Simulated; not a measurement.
# Bands by layer and vacuum level of monolayer MgCl2, part 2 of 4

Wanted: the bands by layer, the work function or ionisation potential, and valence spectra of monolayer MgCl2.

DFT, PBEsol, plane-wave PAW, default files, scalar-relativistic.

So far, gap on the k-mesh (eV): step 2 (relaxation) 5.27.

## (3) Layer-resolved bands, DOS and potential

The main run: bands along the zone's path, the projected DOS and the planar potential.

input.yaml reads:

```yaml
crystal:
  lattice:
    - [3.933483, 0.0, 0.0]
    - [0.0, 3.933483, 0.0]
    - [0.0, 0.0, 17.6619429046]
  atoms:
    - { symbol: Cl, position: [0.0, 0.5, 0.5738909483] }
    - { symbol: Mg, position: [0.5, 0.5, 0.5] }
    - { symbol: Cl, position: [0.5, 0.0, 0.4261090517] }
kpoints:
  mp_grid: { grid: [8, 8, 1] }
scf:
  occupations: { method: fermi_dirac, width: 0.02 }
  n_extra_bands: 8
hamiltonian:
  xc: pbesol
  pseudopotentials: { kind: paw }
output:
  forces: true
  write_potential: true
  volumetric_format: []
  dos:
    projected: true
    de: 0.05
    e_range: [-30, 12]
    method: { smearing: { sigma: 0.12, scheme: gaussian } }
  eigenstates:
    kpoints:
      - [0.5, 0.5, 0.0]
      - [0.475, 0.475, 0.0]
      - [0.45, 0.45, 0.0]
      - [0.425, 0.425, 0.0]
      - [0.4, 0.4, 0.0]
      - [0.375, 0.375, 0.0]
      # [... 40 more points ...]
      - [0.5, 0.42857143, 0.0]
      - [0.5, 0.46428571, 0.0]
    e_range: [-8.0, 6.0]
    unfold:
      supercell_matrix: [[1, 0, 0], [0, 1, 0], [0, 0, 1]]
      layers:
        axis: 3
        edges: [0.199633, 0.444581, 0.466029, 0.533971, 0.555418, 0.800367]
```

Command:

```
$ dft run input.yaml --threads 4 --pin off --max-ram 11264MiB --backend cpu --events-out ev --progress --plain --runs-dir out
```

Numbers of over 12 decimals in the logs are rounded to 6 here.

Log:

```text
[...]
Crystal: 3 atoms, lattice volume = 273.271 Å³
Basis set: ecut = 420 eV, 5379 PW (Γ), exchange–correlation on 54×54×240 points (8 copies of the dense FFT grid, shifted against one another)
Bands: 20, of which v1, the nominal top of the filled ones, is band 12 counted from 1 (11 counted from 0)
Symmetry: 8 space group operations
[...]
k-points: 15 of 64
[...]
SCF iter   1: F=—  HF=-4038.876510 eV  |F-HF|=—  |Δ(HF+E_count)|=         —  Δρ=1.49e-3  dr2=8.62e-3  ethr=1.77e-3  ⟨swp⟩=8.3  Hψ=1959  notcnv=0
[...]
SCF iter   6: F=-4038.876559 eV  HF=-4038.876559 eV  |F-HF|=2.36e-8  |Δ(HF+E_count)|=   3.76e-7  Δρ=2.49e-6  dr2=1.26e-8  ethr=4.17e-10  ⟨swp⟩=16.9  Hψ=2460  notcnv=0
SCF 1 converged in 6 iterations: F = -4038.876559 eV  dr2 = 1.26e-8
[...]
NSCF: frozen V_eff on 48 k-points
[...]
SCF converged after 6 iterations
Free energy (F): -4038.876559 eV
[...]
Internal energy: -4038.876559 eV  (E = F + TS)
E sigma→0 (E₀):  -4038.876559 eV
Fermi energy:    -2.906459 eV
[...]
--- Forces (eV/Å), atoms counted from 1 ---
  atom   1  Cl     0.00000000     0.00000000     0.01681028
  atom   2  Mg    -0.00000000     0.00000000     0.00000000
  atom   3  Cl    -0.00000000     0.00000000    -0.01681028
  max |Σ_I F_I| component: 2.52e-29 eV/Å
--- Band table (eV; the first three rows and the last of 15) ---
  k-point 0: bands = [... 8 lower, -6.8582, -6.1937, -5.6373, -5.6373, -0.2859, 0.8651, 2.3206, 2.3296, ... 4 higher]
  k-point 1: bands = [... 8 lower, -6.8364, -6.1916, -5.7404, -5.6258, 0.0046, 1.1046, 2.4395, 2.4758, ... 4 higher]
  k-point 2: bands = [... 8 lower, -6.7826, -6.3057, -5.8702, -5.5985, 0.6116, 1.7148, 2.7624, 2.8926, ... 4 higher]
  k-point 14: bands = [... 8 lower, -6.8608, -6.4678, -6.4678, -5.9845, 1.4815, 1.4815, 2.8819, 4.0698, ... 4 higher]
```

Wall time 6.4 s (4 threads of Arm Neoverse V2, shared host); peak memory 0.52 GiB.

Numbers from this step:

```yaml
free_energy: -4038.8766 eV
fermi_energy: -2.906 eV
zero_of_energy: valence-band maximum
share_of_occupied_states_in_no_projected_shell: 0.0085 of the occupied states in the window
```

A(k,E), total over k along the path and E. Zero: valence-band maximum.

Values in eV⁻¹, 12 rows by 16 columns, each cell a mean:
```
1.20 1.43 1.39 1.10 0.98 1.04 1.26 1.15 0.94 0.87 0.50 0.48 0.96 1.55 1.46 1.21
0.53 0.27 0.15 0.41 0.87 0.88 0.85 0.85 0.86 0.78 0.62 0.47 0.17 0.12 0.26 0.53
0.06 0.05 0.04 0.05 0.17 0.67 0.80 0.77 0.40 0.10 0.05 0.04 0.04 0.04 0.05 0.06
0.03 0.03 0.03 0.03 0.05 0.07 0.11 0.09 0.06 0.04 0.03 0.03 0.03 0.03 0.03 0.03
0.03 0.03 0.03 0.03 0.04 0.05 0.05 0.05 0.04 0.04 0.03 0.03 0.03 0.03 0.03 0.03
0.05 0.05 0.05 0.05 0.06 0.07 0.07 0.07 0.06 0.06 0.06 0.05 0.05 0.05 0.05 0.05
0.12 0.12 0.14 0.16 0.19 0.22 0.24 0.23 0.21 0.21 0.20 0.20 0.17 0.14 0.12 0.12
1.18 1.25 1.43 1.74 1.98 2.08 2.08 2.08 1.99 1.83 1.79 1.80 1.74 1.54 1.28 1.18
2.54 2.46 2.29 2.08 2.03 2.17 2.26 2.21 2.07 2.07 2.04 2.02 2.12 2.30 2.46 2.54
0.99 1.09 1.16 1.11 0.92 0.67 0.56 0.62 0.86 0.97 0.94 0.92 0.92 0.98 1.04 0.99
0.38 0.29 0.18 0.12 0.09 0.08 0.08 0.08 0.09 0.13 0.21 0.26 0.25 0.25 0.30 0.38
0.05 0.05 0.05 0.04 0.04 0.03 0.03 0.03 0.04 0.04 0.04 0.05 0.05 0.05 0.05 0.05
```
Columns: k along the path (Å⁻¹) from 0 to 2.73; rows upwards: E (eV) from -5.05 to 7.99.

A(k,E), top over k along the path and E. Zero: valence-band maximum.

Ten even steps from '0' (0.01 eV⁻¹) to '9' (0.94 eV⁻¹), each cell a mean:
```
111343342345654325620002564111
666433324311111353100011114666
110000132234344311100000000011
000000002321111210000000000000
000000000123332100000000000000
000000000000000000000000000000
000000000000000000000000000000
000000000000000000000000000000
000000000000000000000000000000
000000000000000000000000000000
000000000000000000000000000000
000000000000000000000000000000
000000011111111111112111100000
223344556889999999999998754322
888888988766665555555567899988
888776666788987543322223346788
555555667665556764333322233455
222344432111111246654444443222
332211000000000001134444333333
000000000000000000000000000000
000000000000000000000000000000
000000000000000000000000000000
```
Columns: k along the path (Å⁻¹) from 0 to 2.73; rows upwards: E (eV) from -5.05 to 7.99.

A(k,E), middle over k along the path and E. Zero: valence-band maximum.

Ten even steps from '0' (0.005 eV⁻¹) to '9' (0.599 eV⁻¹), each cell a mean:
```
222564221011111112211113996322
777543322100000121122344225777
211000132122222113332210000112
000000002311111231000000000000
000000000123332100000000000000
000000000000000000000000000000
000000000000000000000000000000
000000000000000000000000000000
000000000000000000000000000000
000000000000000000000000000000
000000000000000000000000000000
000000000000000000000000000000
000000000000000000000000000000
111112222333333333322222211111
777666555555555555556666677777
887766555555555555554455566788
222334456666666654444443333222
111233322111111123322222222111
222110000000000000112222112222
000000000000000000000000000000
000000000000000000000000000000
000000000000000000000000000000
```
Columns: k along the path (Å⁻¹) from 0 to 2.73; rows upwards: E (eV) from -5.05 to 7.99.

Peaks of A(k,E) at the labelled points: for each region the eleven nearest the zero at most, each over 6 % of that point's highest, and the highest may be left out; weight and spread sum the levels within three half widths or 0.3 eV, so near peaks share levels. Peaks of the spectral function, the first 40 of 54 rows:

| point | weight on | E (eV) | A (1/eV) | weight near the peak | rms spread of levels (eV) |
| --- | --- | --- | --- | --- | --- |
| M | total | -2.87 | 1.712 | 1 | 0 |
| M | total | -1.75 | 2.097 | 2 | 0.234 |
| M | total | -1.27 | 2.631 | 4 | 0.355 |
| M | total | -0.91 | 3.843 | 4 | 0.311 |
| M | total | -0.45 | 2.208 | 3 | 0.228 |
| M | total | 7.03 | 3.215 | 2 | 0 |
| M | top | -2.87 | 0.539 | 0.313 | 0 |
| M | top | -1.75 | 0.756 | 0.711 | 0.234 |
| M | top | -1.29 | 0.851 | 1.26 | 0.363 |
| M | top | -0.91 | 1.111 | 1.278 | 0.332 |
| M | top | -0.45 | 0.802 | 0.942 | 0.238 |
| M | top | 7.03 | 0.905 | 0.564 | 0 |
| M | middle | -2.87 | 0.273 | 0.161 | 0 |
| M | middle | -0.91 | 0.909 | 0.716 | 0.209 |
| M | middle | 7.03 | 0.724 | 0.447 | 0 |
| Γ | total | -1.77 | 2.166 | 3 | 0.229 |
| Γ | total | -1.31 | 3.63 | 3 | 0.229 |
| Γ | total | -0.63 | 2.272 | 3 | 0.262 |
| Γ | total | -0.09 | 3.476 | 3 | 0.262 |
| Γ | total | 5.27 | 1.667 | 1 | 0 |
| Γ | total | 6.43 | 1.701 | 1 | 0 |
| Γ | total | 7.89 | 3.219 | 2 | 0.004 |
| Γ | top | -1.75 | 0.631 | 0.962 | 0.219 |
| Γ | top | -1.31 | 1.231 | 0.962 | 0.219 |
| Γ | top | -0.63 | 0.691 | 1.037 | 0.247 |
| Γ | top | -0.09 | 1.29 | 1.037 | 0.247 |
| Γ | top | 5.27 | 0.498 | 0.297 | 0 |
| Γ | top | 6.43 | 0.582 | 0.345 | 0 |
| Γ | top | 7.89 | 0.936 | 0.581 | 0.004 |
| Γ | middle | -1.77 | 0.55 | 0.529 | 0.24 |
| Γ | middle | -1.31 | 0.465 | 0.529 | 0.24 |
| Γ | middle | -0.63 | 0.434 | 0.366 | 0.269 |
| Γ | middle | -0.09 | 0.277 | 0.366 | 0.269 |
| Γ | middle | 5.27 | 0.307 | 0.188 | 0 |
| Γ | middle | 6.43 | 0.211 | 0.125 | 0 |
| Γ | middle | 7.87 | 0.12 | 0.071 | 0.004 |
| X | total | -2.75 | 1.705 | 1 | 0 |
| X | total | -1.65 | 2.009 | 2 | 0.253 |
| X | total | -1.13 | 2.405 | 3 | 0.351 |
| X | total | -0.79 | 2.564 | 3 | 0.287 |

The DOS has structure finer than the step of the table below, so its rows give means over 1 eV, whole bins alone (the curve runs from -14.8 to 9.83 eV). Peaks (eV: height): total -12.6: 11.2, -1.4: 7.85, -0.8: 8.42, -0.1: 6.46; Cl 3p -2.7: 2.97, -1.4: 7.67, -0.8: 8.31, -0.1: 6.43; Cl 3s -12.6: 11.1; Mg 3s -2.7: 0.591, 6.5: 0.704, 7.0: 1.02, 8.4: 0.740; Mg 3p* 7.4: 2.20, 8.0: 4.37, 8.4: 4.82, 9.7: 5.86.

* holds the states left over by the projection beside any projected weight of its own. DOS against E, zero at the valence-band maximum; means over each step; values in states/eV/cell:

| E (eV) | total | Cl 3p | Cl 3s | Mg 3s | Mg 3p* |
| --- | --- | --- | --- | --- | --- |
| -14 | 0 | 0 | 0 | 0 | 0 |
| -13 | 3.48 | 0.00984 | 3.29 | 0.172 | 2.1e-4 |
| -12 | 0.518 | 0.00113 | 0.512 | 0.00349 | 4.0e-5 |
| -11 | 0 | 0 | 0 | 0 | 0 |
| -10 | 0 | 0 | 0 | 0 | 0 |
| -9 | 0 | 0 | 0 | 0 | 0 |
| -8 | 0 | 0 | 0 | 0 | 0 |
| -7 | 0 | 0 | 0 | 0 | 0 |
| -6 | 0 | 0 | 0 | 0 | 0 |
| -5 | 0 | 0 | 0 | 0 | 0 |
| -4 | 0 | 0 | 0 | 0 | 0 |
| -3 | 1.08 | 0.874 | 0.0137 | 0.177 | 0.0105 |
| -2 | 2.62 | 2.43 | 0.0308 | 0.119 | 0.0423 |
| -1 | 5.25 | 5.16 | 0.0108 | 0.0103 | 0.0688 |
| 0 | 3.05 | 3.03 | 0.00105 | 0.00113 | 0.0147 |
| 1 | 0 | 0 | 0 | 0 | 0 |
| 2 | 0 | 0 | 0 | 0 | 0 |
| 3 | 0 | 0 | 0 | 0 | 0 |
| 4 | 0 | 0 | 0 | 0 | 0 |
| 5 | 0.0656 | 0.00713 | 0.00831 | 0.0456 | 0.00456 |
| 6 | 0.519 | 0.0622 | 0.0474 | 0.324 | 0.0852 |
| 7 | 1.96 | 0.132 | 0.0492 | 0.565 | 1.22 |
| 8 | 3.22 | 0.102 | 0.0133 | 0.285 | 2.82 |
| 9 | 3.34 | 0.0575 | 0.00678 | 0.124 | 3.15 |

Sums over each group's atoms; a table of it gives point samples, which can step over narrow peaks. The DOS of the group by E, zero at the valence-band maximum; values in states/eV:

| E (eV) | layer 1: Cl 3p | layer 3: Cl 3p | layer 1: Cl 3s | layer 3: Cl 3s | layer 2: Mg 3s |
| --- | --- | --- | --- | --- | --- |
| -4 | 0 | 0 | 0 | 0 | 0 |
| -2 | 0.588 | 0.588 | 0.0159 | 0.0159 | 0.108 |
| 0 | 1.84 | 1.84 | 4.3e-4 | 4.3e-4 | 6.7e-4 |
| 2 | 0 | 0 | 0 | 0 | 0 |
| 4 | 0 | 0 | 0 | 0 | 0 |
| 6 | 0.0263 | 0.0263 | 0.0208 | 0.0208 | 0.277 |
| 8 | 0.0267 | 0.0267 | 0.00426 | 0.00426 | 0.138 |

This run's widths, added to any smearing of the DOS itself: Gaussian 0.1 eV, Lorentzian 0.1 eV plus 0.08 an eV of depth. Intensity against binding energy, zero at the valence-band maximum; values in % of the maximum within 13 eV:

| binding energy (eV) | 21.2 eV | 100 eV | 1486.7 eV | 5414.7 eV | 5950 eV |
| --- | --- | --- | --- | --- | --- |
| -1.0 | 1.55 | 1.62 | 1.20 | 0.431 | 0.406 |
| -0.5 | 3.75 | 3.82 | 2.65 | 0.788 | 0.728 |
| 0.0 | 63.7 | 63.6 | 41.5 | 9.95 | 8.93 |
| 0.5 | 76.9 | 76.9 | 50.3 | 12.1 | 10.9 |
| 1.0 | 59.8 | 59.9 | 39.5 | 9.79 | 8.84 |
| 1.5 | 86.5 | 86.9 | 57.8 | 14.8 | 13.5 |
| 2.0 | 27.3 | 28.0 | 19.9 | 6.29 | 5.85 |
| 2.5 | 26.0 | 27.1 | 20.2 | 6.96 | 6.53 |
| 3.0 | 10.0 | 10.5 | 7.92 | 2.82 | 2.65 |
| 3.5 | 2.31 | 2.51 | 2.08 | 0.914 | 0.876 |
| 4.0 | 1.15 | 1.34 | 1.26 | 0.684 | 0.665 |
| 4.5 | 0.717 | 0.916 | 1.00 | 0.642 | 0.630 |
| 5.0 | 0.500 | 0.719 | 0.910 | 0.660 | 0.652 |
| 5.5 | 0.371 | 0.618 | 0.899 | 0.713 | 0.707 |
| 6.0 | 0.288 | 0.570 | 0.938 | 0.794 | 0.789 |
| 6.5 | 0.230 | 0.558 | 1.02 | 0.906 | 0.902 |
| 7.0 | 0.189 | 0.575 | 1.15 | 1.05 | 1.05 |
| 7.5 | 0.158 | 0.621 | 1.33 | 1.25 | 1.25 |
| 8.0 | 0.134 | 0.700 | 1.59 | 1.52 | 1.52 |
| 8.5 | 0.115 | 0.822 | 1.95 | 1.89 | 1.89 |
| 9.0 | 0.100 | 1.01 | 2.47 | 2.42 | 2.42 |
| 9.5 | 0.0879 | 1.30 | 3.26 | 3.22 | 3.22 |
| 10.0 | 0.0777 | 1.77 | 4.53 | 4.49 | 4.49 |
| 10.5 | 0.0693 | 2.58 | 6.71 | 6.67 | 6.67 |
| 11.0 | 0.0622 | 4.16 | 10.9 | 10.9 | 10.9 |
| 11.5 | - | 7.73 | 20.4 | 20.4 | 20.4 |
| 12.0 | - | 17.2 | 45.6 | 45.6 | 45.6 |
| 12.5 | - | 35.4 | 93.7 | 93.7 | 93.7 |
| 13.0 | - | 29.2 | 77.2 | 77.1 | 77.1 |
| 13.5 | - | 13.0 | 34.3 | 34.2 | 34.2 |
| 14.0 | - | 6.18 | 16.3 | 16.3 | 16.3 |
| 14.5 | - | 3.49 | 9.18 | 9.16 | 9.16 |

Maxima picked by a test of local sharpness, so broad peaks and shoulders can be missing; peaks within 0.45 eV of a curve's cut are left out. Valence peaks, by row:

| photon energy (eV) | binding energy (eV) | height (% of the maximum within 13 eV) | main shell | its share (%) |
| --- | --- | --- | --- | --- |
| 21.2 | 2.596 | 28.49 | Cl 3p | 99.24 |
| 21.2 | 1.396 | 91.23 | Cl 3p | 99.96 |
| 21.2 | 0.7457 | 100 | Cl 3p | 99.99 |
| 21.2 | 0.1457 | 91.41 | Cl 3p | 99.99 |
| 100 | 12.65 | 37.77 | Cl 3s | 99 |
| 100 | 2.596 | 29.66 | Cl 3p | 94.97 |
| 100 | 1.396 | 91.57 | Cl 3p | 99.22 |
| 100 | 0.7457 | 100 | Cl 3p | 99.61 |
| 100 | 0.1457 | 91.24 | Cl 3p | 99.81 |
| 1487 | 12.65 | 100 | Cl 3s | 99.31 |
| 1487 | 2.596 | 22.07 | Cl 3p | 82.9 |
| 1487 | 1.396 | 60.61 | Cl 3p | 97.39 |
| 1487 | 0.7457 | 65.55 | Cl 3p | 98.73 |
| 1487 | 0.1457 | 59.54 | Cl 3p | 99.37 |
| 5415 | 12.65 | 100 | Cl 3s | 99.52 |
| 5415 | 2.596 | 7.599 | Cl 3p | 56.37 |
| 5415 | 1.396 | 15.32 | Cl 3p | 90.19 |
| 5415 | 0.7457 | 15.95 | Cl 3p | 94.99 |
| 5415 | 0.1457 | 14.21 | Cl 3p | 97.44 |
| 5950 | 12.65 | 100 | Cl 3s | 99.53 |
| 5950 | 2.596 | 7.12 | Cl 3p | 53.84 |
| 5950 | 1.446 | 13.87 | Cl 3p | 88.15 |
| 5950 | 0.7457 | 14.35 | Cl 3p | 94.45 |
| 5950 | 0.1457 | 12.76 | Cl 3p | 97.15 |

From the valence-band maximum. Table of planar mean, electrostatic potential by z:

| z (Å) | planar mean, electrostatic potential (eV) |
| --- | --- |
| 0 | 8.05 |
| 1 | 8.05 |
| 2 | 8.05 |
| 3 | 8.05 |
| 4 | 8.05 |
| 5 | 8.04 |
| 6 | 7.87 |
| 7 | 3.11 |
| 8 | -0.0836 |
| 9 | -1.82 |
| 10 | -1.08 |
| 11 | 6.33 |
| 12 | 7.99 |
| 13 | 8.04 |
| 14 | 8.05 |
| 15 | 8.05 |
| 16 | 8.05 |
| 17 | 8.05 |

Shapes are the site's partial DOS without matrix elements, which overweights lines from ligand s bands. The intensity by emission energy less the core level's binding energy, zero at the valence-band maximum; read off at these points; values in % of the unpolarised maximum:

| emission energy less the core level's binding energy (eV) | Cl K-beta | Cl K-beta, E along x | Cl K-beta, E along y | Cl K-beta, E along z | Cl L2,3 | Mg L2,3 |
| --- | --- | --- | --- | --- | --- | --- |
| -14.50 | 0.214 | 0.201 | 0.201 | 0.240 | 12.0 | 4.87 |
| -14.00 | 0.243 | 0.220 | 0.220 | 0.291 | 22.4 | 9.72 |
| -13.50 | 0.286 | 0.243 | 0.243 | 0.371 | 47.4 | 21.4 |
| -13.00 | 0.333 | 0.269 | 0.269 | 0.460 | 86.7 | 36.0 |
| -12.50 | 0.359 | 0.293 | 0.293 | 0.491 | 96.5 | 33.4 |
| -12.00 | 0.360 | 0.314 | 0.314 | 0.451 | 60.6 | 17.8 |
| -11.50 | 0.363 | 0.339 | 0.339 | 0.411 | 28.6 | 8.11 |
| -11.00 | 0.382 | 0.371 | 0.371 | 0.402 | 14.5 | 4.25 |
| -10.50 | 0.414 | 0.411 | 0.411 | 0.419 | 8.51 | 2.61 |
| -10.00 | 0.457 | 0.460 | 0.460 | 0.452 | 5.59 | 1.78 |
| -9.50 | 0.511 | 0.518 | 0.518 | 0.498 | 3.95 | 1.31 |
| -9.00 | 0.578 | 0.589 | 0.589 | 0.557 | 2.94 | 1.02 |
| -8.50 | 0.661 | 0.677 | 0.677 | 0.631 | 2.27 | 0.840 |
| -8.00 | 0.765 | 0.786 | 0.786 | 0.723 | 1.81 | 0.723 |
| -7.50 | 0.897 | 0.925 | 0.925 | 0.841 | 1.48 | 0.651 |
| -7.00 | 1.07 | 1.11 | 1.11 | 0.991 | 1.23 | 0.617 |
| -6.50 | 1.29 | 1.35 | 1.35 | 1.19 | 1.04 | 0.619 |
| -6.00 | 1.61 | 1.68 | 1.68 | 1.45 | 0.892 | 0.665 |
| -5.50 | 2.05 | 2.17 | 2.17 | 1.82 | 0.776 | 0.774 |
| -5.00 | 2.74 | 2.93 | 2.93 | 2.36 | 0.685 | 1.00 |
| -4.50 | 3.90 | 4.24 | 4.24 | 3.21 | 0.616 | 1.51 |
| -4.00 | 6.17 | 6.91 | 6.91 | 4.69 | 0.576 | 3.13 |
| -3.50 | 11.6 | 13.5 | 13.5 | 7.72 | 0.641 | 14.0 |
| -3.00 | 23.1 | 27.4 | 27.4 | 14.5 | 1.13 | 63.6 |
| -2.50 | 38.6 | 43.8 | 43.8 | 28.3 | 1.83 | 98.7 |
| -2.00 | 60.1 | 62.9 | 62.9 | 54.7 | 1.95 | 59.5 |
| -1.50 | 86.1 | 83.6 | 83.6 | 91.1 | 1.57 | 24.5 |
| -1.00 | 98.7 | 86.5 | 86.5 | 123 | 0.967 | 8.09 |
| -0.77 | 99.9 | 86.5 | 86.5 | 127 | 0.771 | 5.11 |
| -0.57 | 97.7 | 87.2 | 87.2 | 119 | 0.634 | 3.69 |
| -0.50 | 95.9 | 87.1 | 87.1 | 113 | 0.591 | 3.32 |
| 0.00 | 67.8 | 71.1 | 71.1 | 61.2 | 0.361 | 1.48 |
| 0.50 | 30.9 | 34.1 | 34.1 | 24.5 | 0.262 | 0.684 |
| 1.00 | 12.7 | 13.5 | 13.5 | 11.0 | 0.227 | 0.459 |

Sums over each group's atoms; left-over states aren't shared out by site. Site centres, by row:

| group | element | shell | occupied states | centre of occupied part (eV) | centre up to the window's top (eV) |
| --- | --- | --- | --- | --- | --- |
| layer 1 | Cl | 3s | 1.931 | -12.51 | -11.9 |
| layer 1 | Cl | 3p | 5.755 | -1.104 | -0.8332 |
| layer 2 | Mg | 3s | 0.4829 | -6.194 | 3.632 |
| layer 3 | Cl | 3s | 1.931 | -12.51 | -11.9 |
| layer 3 | Cl | 3p | 5.755 | -1.104 | -0.8332 |

Window up to 9.8 eV. Shell moments, by row:

| element | shell | occupied states an atom | centre of occupied part (eV) | rms width of occupied part (eV) | centre up to the window's top (eV) | rms width up to the window's top (eV) |
| --- | --- | --- | --- | --- | --- | --- |
| Cl | 3s | 1.931 | -12.51 | 1.293 | -11.9 | 3.598 |
| Cl | 3p | 5.755 | -1.104 | 0.841 | -0.8332 | 1.725 |
| Mg | 3s | 0.4829 | -6.194 | 5.007 | 3.632 | 6.46 |
| Mg | 3p* | 0.1366 | -1.356 | 0.8187 | 8.508 | 1.49 |

Shapes are the site's partial DOS without matrix elements, which overweights lines from ligand s bands. Emission peaks, by row:

| line | energy (eV) | height (%) |
| --- | --- | --- |
| Cl K-beta | -0.7957 | 100 |
| Cl K-beta, E along x | -1.196 | 87.06 |
| Cl K-beta, E along x | -0.5457 | 87.22 |
| Cl K-beta, E along y | -1.196 | 87.06 |
| Cl K-beta, E along y | -0.5457 | 87.22 |
| Cl K-beta, E along z | -0.7957 | 127.2 |
| Cl L2,3 | -12.65 | 100 |
| Mg L2,3 | -12.8 | 37.95 |
| Mg L2,3 | -2.546 | 100 |

The spectra weight each projected shell by its atomic cross section (Dirac–Hartree–Slater) and angular factor, for linear light with the analyser at 0° from the polarisation. Broadening, on top of any smearing of the DOS itself: a Gaussian of 0.1 eV and a Lorentzian of 0.1 eV plus 0.08 times the binding energy (full widths), Fermi edge at 300 K. Each atom is damped by exp[−depth/(λ cos θ)], θ = 75° from the normal, λ from the universal curve. Curves are cut 10 eV under the photon energy, above any shell that the free atom's threshold puts out of reach, or at the lower edge of the window: 11.2 eV at 21.2 eV, 14.8 eV at 100 eV, 14.8 eV at 1486.7 eV, 14.8 eV at 5414.7 eV and 14.8 eV at 5950 eV. A star in tables and legends marks shells that hold the states left over by the projection (0.9 % of the filled ones), a stand-in for orbitals that the files don't project on. Dipole terms alone, which is rough above 3 keV; no background, satellites or final-state effects.

Share of each shell in the spectrum's area (%), by photon energy:

| shell | 21.2 eV | 100 eV | 1486.7 eV | 5414.7 eV | 5950 eV |
| --- | --- | --- | --- | --- | --- |
| Cl 3s | 0.0 | 26.7 | 59.3 | 85.5 | 86.7 |
| Cl 3p | 99.9 | 72.8 | 39.6 | 13.3 | 12.1 |

Regions along c: top from 9.8 to 14.1 Å, middle from 8.2 to 9.4 Å.

States with weight above 0.08 nearest the zero at M of the zone, within the window kept, -2.9 to 8.0 eV (levels that the program groups as degenerate share a row):

| E (eV) | weight, total | weight, top | weight, middle |
| --- | --- | --- | --- |
| -2.86 | 1.00 | 0.31 | 0.16 |
| -1.77 | 1.00 | 0.38 | 0.07 |
| -1.30 | 1.00 | 0.34 | 0.14 |
| -0.91 | 2.00 | 0.55 | 0.53 |
| -0.42 | 1.00 | 0.39 | 0.05 |
| 7.04 | 2.00 | 0.56 | 0.45 |

States with weight above 0.08 nearest the zero at Γ of the zone, within the window kept, -2.9 to 8.0 eV (levels that the program groups as degenerate share a row):

| E (eV) | weight, total | weight, top | weight, middle |
| --- | --- | --- | --- |
| -1.78 | 1.00 | 0.27 | 0.30 |
| -1.30 | 2.00 | 0.69 | 0.22 |
| -0.63 | 1.00 | 0.28 | 0.23 |
| -0.08 | 2.00 | 0.76 | 0.14 |
| 5.28 | 1.00 | 0.30 | 0.19 |
| 6.43 | 1.00 | 0.34 | 0.12 |
| 7.88 | 1.00 | 0.36 | 0.05 |
| 7.89 | 1.00 | 0.22 | 0.03 |

States with weight above 0.08 nearest the zero at X of the zone, within the window kept, -2.9 to 8.0 eV (levels that the program groups as degenerate share a row):

| E (eV) | weight, total | weight, top | weight, middle |
| --- | --- | --- | --- |
| -2.74 | 1.00 | 0.57 | 0.17 |
| -1.65 | 1.00 | 0.23 | 0.22 |
| -1.14 | 1.00 | 0.00 | 0.10 |
| -0.79 | 1.00 | 0.12 | 0.21 |
| -0.44 | 1.00 | 0.32 | 0.14 |
| 0.00 | 1.00 | 0.74 | 0.08 |
| 6.87 | 1.00 | 0.10 | 0.24 |

The largest force component on a free atom is 0.017 eV/Å, so the atoms are at rest for these settings too.

(Continued in part 3 of 4.)

[Logs are printed without paths, hosts, clocks, repeated set-up lines and the standing remarks that a program may print on its own settings, such as how far it seeks lower states.]

[Hosts, paths, dates, database ids (printed as entryN), source tags and the programs' standing remarks are cut or masked in the printed files.]

[Maps of the electrostatic potential energy from the program leave out the sawtooth potential of an applied field or a dipole correction, so their vacuum need not be flat; work functions include it.]
